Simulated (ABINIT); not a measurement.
An input for ABINIT 10.8.3.22 (patched build) (NaHO (R3m)):

```
acell 3*1.0 Angstrom
rprim 
  1.905653384186 1.100229494321 2.540512334809
  -1.905653384186 1.100229494321 2.540512334809
  -0.000000000000 -2.200458988704 2.540512334782
ntypat 3
znucl 11 1 8
natom 3
typat 1 2 3
xred 
  0.014030000000 0.014030000000 0.014030000000
  0.613306000000 0.613306000000 0.613306000000
  0.485869000000 0.485869000000 0.485869000000
pp_dirpath "pseudos"
pseudos "Na.upf, H.upf, O.upf"
ecut 38
ngkpt 4 4 4
nshiftk 1
shiftk 0 0 0
kptopt 1
chksymbreak 0
iscf -2
irdden 1
istwfk *1
nband 113
nbdbuf 10
tolwfr 1e-09
nstep 60
prtvol 0
indata_prefix "in"
outdata_prefix "out"
tmpdata_prefix "tmp"
```

```sh
abinit run.abi > log
```

Q: How long will it take on 1 MPI rank of Arm Neoverse N1, shared host, and how much memory?

It took 2.3 min; on shared hardware allow 70 s to 4.7 min. Peak host memory was 0.11 GiB.

[Paths, hosts, dates, memory and timing lines, banners, echoed tables and standing remarks are left out of the program output.]

[Logs are printed without paths, hosts, clocks, repeated set-up lines and the standing remarks that a program may print on its own settings, such as how far it seeks lower states.]

[Runs of the session that timed out or met a known fault of the program may be left out.]

[Hosts, paths, dates, database ids (printed as entryN), source tags and the programs' standing remarks are cut or masked in the printed files.]

[G0W0 gaps are taken among the corrected bands and points alone; a level outside them can change the order at an edge.]

[Where the unnamed code stands beside ABINIT at settings called matched, ABINIT's density can come from a denser mesh and the files from another edition; pairs whose starting gaps differed by over 0.03 eV were left out, so agreement reads better than it is.]
